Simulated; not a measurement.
**CoSb2O6 (P4_2/mnm): relaxing the cell for a phonon run**

Aim: bring CoSb2O6 (P4_2/mnm) to small forces and stress, as phonons need.

Program: an electronic-structure code. Level of theory: DFT PBEsol, scalar-relativistic, plane waves, PAW; PAW set soft_1. Results are calculated unless marked as measured.

Most raw output is cut from this account.

In doubt: warnings of the run leave room for a lower electronic state (step 3), so energies may not be the lowest and differences between runs may mislead.

### Step 1. Starting point

Symmetry: P4_2/mnm, No. 136, tetragonal system. Conventional cell: a = 4.649 Å, b = 4.649 Å, c = 9.276 Å, α = 90.00°, β = 90.00°, γ = 90.00°. Co has 6 O at 2.03 to 2.07 Å nearest. Sb has 6 O at 1.98 to 1.99 Å nearest. Nearest to O lie 2 Sb at 1.99 Å and 1 Co at 2.07 Å. O has 2 Sb at 1.98 Å and 1 Co at 2.03 Å nearest. Farther neighbours and most contacts between anions are not listed.

### Step 2. A magnetic order at the starting cell, magnetic order ferromagnetic

Phonons depend on the magnetic state, so simple orders are compared first, at the starting cell. This run starts ferromagnetic.

Contents of input.yaml:

```yaml
crystal:
  lattice:
    - [4.6495, 0.0, 0.0]
    - [0.0, 4.6495, 0.0]
    - [0.0, 0.0, 9.2763]
  atoms:
    - { symbol: Co, position: [0.0, 0.0, 0.0], spin: 3.0 }
    - { symbol: Co, position: [0.5, 0.5, 0.5], spin: 3.0 }
    - { symbol: Sb, position: [0.0, 0.0, 0.3358] }
    - { symbol: Sb, position: [0.5, 0.5, 0.8358] }
    - { symbol: Sb, position: [0.5, 0.5, 0.1642] }
    - { symbol: Sb, position: [0.0, 0.0, 0.6642] }
    - { symbol: O, position: [0.3026, 0.3026, 0.3264] }
    - { symbol: O, position: [0.1974, 0.8026, 0.8264] }
    - { symbol: O, position: [0.6974, 0.6974, 0.3264] }
    - { symbol: O, position: [0.8026, 0.1974, 0.8264] }
    - { symbol: O, position: [0.8026, 0.1974, 0.1736] }
    - { symbol: O, position: [0.6974, 0.6974, 0.6736] }
    - { symbol: O, position: [0.1974, 0.8026, 0.1736] }
    - { symbol: O, position: [0.3026, 0.3026, 0.6736] }
    - { symbol: O, position: [0.3082, 0.3082, 0.0] }
    - { symbol: O, position: [0.1918, 0.8082, 0.5] }
    - { symbol: O, position: [0.6918, 0.6918, 0.0] }
    - { symbol: O, position: [0.8082, 0.1918, 0.5] }
kpoints:
  mp_grid: { grid: [6, 6, 4] }
hamiltonian:
  xc: pbesol
  pseudopotentials: { kind: paw, paw: { folder: soft_1 }, xc_functional: pbe }
scf:
  occupations: { method: gaussian, width: 0.05 }
  max_iter: 100
output:
  forces: true
  stress: true
  eigenvalues: true
  populations: true
magnetization:
  spin_polarized: true
```

Command:

```bash
$ dft run input.yaml --threads 16 --pin off --max-ram 61440MiB --backend cuda --events-out ev --progress --plain --runs-dir out --max-vram 78GiB
```

It took 2.9 s on 1 × NVIDIA GB200 with 16 threads of Arm Neoverse V2, shared host; peak memory 1.1 GiB.

This step gave:

| Quantity | Value |
| --- | --- |
| magnetization | 6.085 μB |
| absolute magnetization | 6.190 μB |
| pressure | 4.361 GPa |
| volume per atom | 11.14 Å³ |
| gap on the k-mesh | 0 eV |

The cell carries a net spin moment of 6.08 μB and an absolute one of 6.19 μB.

### Step 3. A magnetic order at the starting cell, magnetic order antiferromagnetic within the cell

Phonons depend on the magnetic state, so simple orders are compared first, at the starting cell. This run starts antiferromagnetic within the cell.

Edit input.yaml of step 2 so:

```diff
@@ -7,3 +7,3 @@
     - { symbol: Co, position: [0.0, 0.0, 0.0], spin: 3.0 }
-    - { symbol: Co, position: [0.5, 0.5, 0.5], spin: 3.0 }
+    - { symbol: Co, position: [0.5, 0.5, 0.5], spin: -3.0 }
     - { symbol: Sb, position: [0.0, 0.0, 0.3358] }
```

The job ended after 4.3 s (1 × NVIDIA GB200 with 16 threads; peak memory 1.1 GiB; 33 s of CPU time).

Numbers from this step:

```
absolute magnetization : 6.076 μB
pressure               : 4.329 GPa
gap on the k-mesh      : 0.004320 eV
gap by spin            : 0.004345, 0.004321 eV
direct gap on mesh     : 0.05351 eV
```

The cell carries a net spin moment of 0.00 μB and an absolute one of 6.08 μB, so the moments cancel.

### Step 4. The orders compared

An antiferromagnetic start is carried into the relaxation if it ends more than 3 meV per atom below the ferromagnetic start.

Numbers from this step:

* start carried on: ferromagnetic

Orders, by row:

```csv
starting order,atoms,energy from the first start (meV/atom),largest moment (μB),gap on mesh (eV),net moment of the cell (μB),order kept
ferromagnetic,18,0,2.48,0,6.08,yes
antiferromagnetic within the cell,18,1,2.48,0,0,yes
```

The start carried on is the ferromagnetic one.

### Step 5. A coarse first look

First a cheap look: the gap decides the mesh and the occupations, the pressure tells how far the cell has to move.

Edit input.yaml of step 3 so:

```diff
@@ -7,3 +7,3 @@
     - { symbol: Co, position: [0.0, 0.0, 0.0], spin: 3.0 }
-    - { symbol: Co, position: [0.5, 0.5, 0.5], spin: -3.0 }
+    - { symbol: Co, position: [0.5, 0.5, 0.5], spin: 3.0 }
     - { symbol: Sb, position: [0.0, 0.0, 0.3358] }
@@ -25,3 +25,3 @@
 kpoints:
-  mp_grid: { grid: [6, 6, 4] }
+  mp_grid: { grid: [4, 4, 2] }
 hamiltonian:
@@ -30,4 +30,4 @@
 scf:
-  occupations: { method: gaussian, width: 0.05 }
-  max_iter: 100
+  occupations: { method: gaussian, width: 0.1 }
+  lower_state_search: "off"
 output:
```

The job ended after 1.8 s (1 × NVIDIA GB200 with 16 threads; peak memory 1.1 GiB; 6.8 s of CPU time).

Numbers from this step:

- magnetization: 6.063 μB
- absolute magnetization: 6.172 μB
- pressure: 4.342 GPa
- gap on the k-mesh: 0 eV

The coarse mesh shows no gap and a pressure of 4.3 GPa.

### Step 6. Rough relaxation

The start is far from rest, so a relaxation with loose tolerances brings it close first.

Edit input.yaml of step 5 so:

```diff
@@ -6,4 +6,4 @@
   atoms:
-    - { symbol: Co, position: [0.0, 0.0, 0.0], spin: 3.0 }
-    - { symbol: Co, position: [0.5, 0.5, 0.5], spin: 3.0 }
+    - { symbol: Co, position: [0.0, 0.0, 0.0], spin: 2.73 }
+    - { symbol: Co, position: [0.5, 0.5, 0.5], spin: 2.73 }
     - { symbol: Sb, position: [0.0, 0.0, 0.3358] }
@@ -31,3 +31,2 @@
   occupations: { method: gaussian, width: 0.1 }
-  lower_state_search: "off"
 output:
@@ -39 +38,6 @@
   spin_polarized: true
+relax:
+  adjacent_minimum: "off"
+  f_tol: 0.05
+  max_steps: 80
+  cell: { stress_tol: 0.5 }
```

It took 5.4 s on 1 × NVIDIA GB200 with 16 threads; peak memory 1.1 GiB.

The steps of the relaxation:

```csv
step,energy less that of the first step (eV),largest force component (eV/Å),pressure (GPa),volume (Å³)
1,0.0000,1.4052,4.34,200.53
2,-0.2116,0.3796,0.61,203.23
3,-0.2447,0.0513,-0.32,203.82
4,-0.2491,0.0338,0.04,203.34
5,-0.2594,0.0338,0.11,203.34
```

The log counts 1 steps on a newly chosen plane-wave basis, not all of them marked here; energy and pressure can jump at such steps.

The run keeps the 16 symmetry operations that it works with, so distortions that break them were not tested.

```csv
"conventional cell, symmetrised",before,after,change
a (Å),4.649,4.660,+0.2 %
b (Å),4.649,4.660,+0.2 %
c (Å),9.276,9.363,+0.9 %
volume (Å³/atom),11.14,11.30,+1.4 %
```

The atoms that moved most (Å, as changes of fractional coordinates times the final cell):

```csv
atom,dx,dy,dz,length
O8,-0.009,0.009,0.043,0.045
O10,0.009,-0.009,0.043,0.045
O9,-0.009,-0.009,0.043,0.045
O7,0.009,0.009,0.043,0.045
O13,-0.009,0.009,-0.043,0.045
O11,0.009,-0.009,-0.043,0.045
O12,-0.009,-0.009,-0.043,0.045
O14,0.009,0.009,-0.043,0.045
```

This step gave:

```
absolute magnetization : 6.177 μB
pressure               : 0.1126 GPa
volume per atom        : 11.30 Å³
```

In this step the volume went from 11.14 to 11.30 Å³/atom.

### Step 7. Relaxation

Harmonic phonons are second derivatives at a point where the forces vanish, and they are wanted at zero stress, so atoms and cell are relaxed first.

Contents of input.yaml:

```yaml
crystal:
  lattice:
    - [4.660352662, 0.0, 0.0]
    - [0.0, 4.660352662, 0.0]
    - [0.0, 0.0, 9.3625129186]
  atoms:
    - { symbol: Co, position: [0.0, 0.0, 0.0], spin: 2.71 }
    - { symbol: Co, position: [0.5, 0.5, 0.5], spin: 2.71 }
    - { symbol: Sb, position: [0.0, 0.0, 0.3324235488] }
    - { symbol: Sb, position: [0.5, 0.5, 0.8324235488] }
    - { symbol: Sb, position: [0.5, 0.5, 0.1675764512] }
    - { symbol: Sb, position: [0.0, 0.0, 0.6675764512] }
    - { symbol: O, position: [0.3045723229, 0.3045723229, 0.3309962066] }
    - { symbol: O, position: [0.1954276771, 0.8045723229, 0.8309962066] }
    - { symbol: O, position: [0.6954276771, 0.6954276771, 0.3309962066] }
    - { symbol: O, position: [0.8045723229, 0.1954276771, 0.8309962066] }
    - { symbol: O, position: [0.8045723229, 0.1954276771, 0.1690037934] }
    - { symbol: O, position: [0.6954276771, 0.6954276771, 0.6690037934] }
    - { symbol: O, position: [0.1954276771, 0.8045723229, 0.1690037934] }
    - { symbol: O, position: [0.3045723229, 0.3045723229, 0.6690037934] }
    - { symbol: O, position: [0.3052752242, 0.3052752242, 0.0] }
    - { symbol: O, position: [0.1947247758, 0.8052752242, 0.5] }
    - { symbol: O, position: [0.6947247758, 0.6947247758, 0.0] }
    - { symbol: O, position: [0.8052752242, 0.1947247758, 0.5] }
kpoints:
  mp_grid: { grid: [8, 8, 4] }
hamiltonian:
  xc: pbesol
  pseudopotentials: { kind: paw, paw: { folder: soft_1 }, xc_functional: pbe }
scf:
  occupations: { method: gaussian, width: 0.1 }
output:
  forces: true
  stress: true
  eigenvalues: true
  populations: true
magnetization:
  spin_polarized: true
relax:
  adjacent_minimum: "off"
  f_tol: 0.005
  max_steps: 80
  cell: { stress_tol: 0.05 }
```

The job ended after 15 s (1 × NVIDIA GB200 with 16 threads; peak memory 1.1 GiB; 2.1 min of CPU time).

The steps of the relaxation:

```csv
step,energy less that of the first step (eV),largest force component (eV/Å),pressure (GPa),volume (Å³)
1,0.0000,0.0389,0.43,203.34
2,-0.0001,0.0196,0.09,203.65
3,0.0001,0.0051,-0.05,203.77
4,-0.0001,0.0018,-0.02,203.72
5,-0.0012,0.0018,-0.01,203.72
```

The log counts 1 steps on a newly chosen plane-wave basis, not all of them marked here; energy and pressure can jump at such steps.

Forces are held to the 16 operations that the run works with; a distortion that breaks them can't arise in this run.

```csv
"conventional cell, symmetrised",before,after,change
a (Å),4.660,4.661,+0.0 %
b (Å),4.660,4.661,+0.0 %
c (Å),9.363,9.378,+0.2 %
volume (Å³/atom),11.30,11.32,+0.2 %
```

Numbers from this step:

```yaml
magnetization: 6.152 μB
absolute_magnetization: 6.259 μB
pressure: -0.009048 GPa
volume_per_atom: 11.32 Å³
```

In this step the volume went from 11.30 to 11.32 Å³/atom.

### Step 8. Tight relaxation

Phonons need a cell at rest on their own settings, so the relaxation is repeated with tight tolerances on forces and stress on the k mesh and occupations of the first response run.

Contents of input.yaml:

```yaml
crystal:
  lattice:
    - [4.6607798211, 0.0, 0.0]
    - [0.0, 4.6607798211, 0.0]
    - [0.0, 0.0, 9.3782056616]
  atoms:
    - { symbol: Co, position: [0.0, 0.0, 0.0], spin: 2.73 }
    - { symbol: Co, position: [0.5, 0.5, 0.5], spin: 2.73 }
    - { symbol: Sb, position: [0.0, 0.0, 0.3325639753] }
    - { symbol: Sb, position: [0.5, 0.5, 0.8325639753] }
    - { symbol: Sb, position: [0.5, 0.5, 0.1674360247] }
    - { symbol: Sb, position: [0.0, 0.0, 0.6674360247] }
    - { symbol: O, position: [0.3048049164, 0.3048049164, 0.3312143374] }
    - { symbol: O, position: [0.1951950836, 0.8048049164, 0.8312143374] }
    - { symbol: O, position: [0.6951950836, 0.6951950836, 0.3312143374] }
    - { symbol: O, position: [0.8048049164, 0.1951950836, 0.8312143374] }
    - { symbol: O, position: [0.8048049164, 0.1951950836, 0.1687856626] }
    - { symbol: O, position: [0.6951950836, 0.6951950836, 0.6687856626] }
    - { symbol: O, position: [0.1951950836, 0.8048049164, 0.1687856626] }
    - { symbol: O, position: [0.3048049164, 0.3048049164, 0.6687856626] }
    - { symbol: O, position: [0.3050922677, 0.3050922677, 0.0] }
    - { symbol: O, position: [0.1949077323, 0.8050922677, 0.5] }
    - { symbol: O, position: [0.6949077323, 0.6949077323, 0.0] }
    - { symbol: O, position: [0.8050922677, 0.1949077323, 0.5] }
kpoints:
  mp_grid: { grid: [8, 8, 4] }
hamiltonian:
  xc: pbesol
  pseudopotentials: { kind: paw, paw: { folder: soft_1 }, xc_functional: pbe }
scf:
  occupations: { method: gaussian, width: 0.15 }
output:
  forces: true
  stress: true
  eigenvalues: true
  populations: true
magnetization:
  spin_polarized: true
relax:
  adjacent_minimum: "off"
  f_tol: 0.001
  max_steps: 60
  cell: { stress_tol: 0.01 }
```

The job ended after 13 s (1 × NVIDIA GB200 with 16 threads; peak memory 1.1 GiB).

Little changed from the start: no atom moved by 0.005 Å and no cell edge by 0.1 %.

Numbers from this step:

- magnetization: 6.160 μB
- absolute magnetization: 6.266 μB
- pressure: 9.83e-4 GPa

The largest force component left is 0.56 meV/Å and the pressure is 0.001 GPa, within the tolerances set. The cell now holds 11.32 Å³/atom.

### Step 9. Outcome

```json
{"space group after relaxation (within 0.01 Å)": "P4_2/mnm", "lattice constant a": "4.661 Å", "lattice constant b": "4.661 Å", "lattice constant c": "9.378 Å", "volume per atom": "11.3 Å³"}
```

What this shows: The largest force component left is 0.56 meV/Å and the pressure is 0.001 GPa, within the tolerances set. The cell now holds 11.32 Å³/atom. The relaxation keeps the symmetry of its start, so it says nothing on stability against lower symmetry. The magnetic state is the one that the run reached from its starting moments; a lower one was not ruled out. Spin-orbit coupling is left out, which can matter for the heavy elements here. The PAW files were made for PBE and serve the other functionals too.

[Logs are printed without paths, hosts, clocks, repeated set-up lines and the standing remarks that a program may print on its own settings, such as how far it seeks lower states.]

[Hosts, paths, dates, database ids (printed as entryN), source tags and the programs' standing remarks are cut or masked in the printed files.]
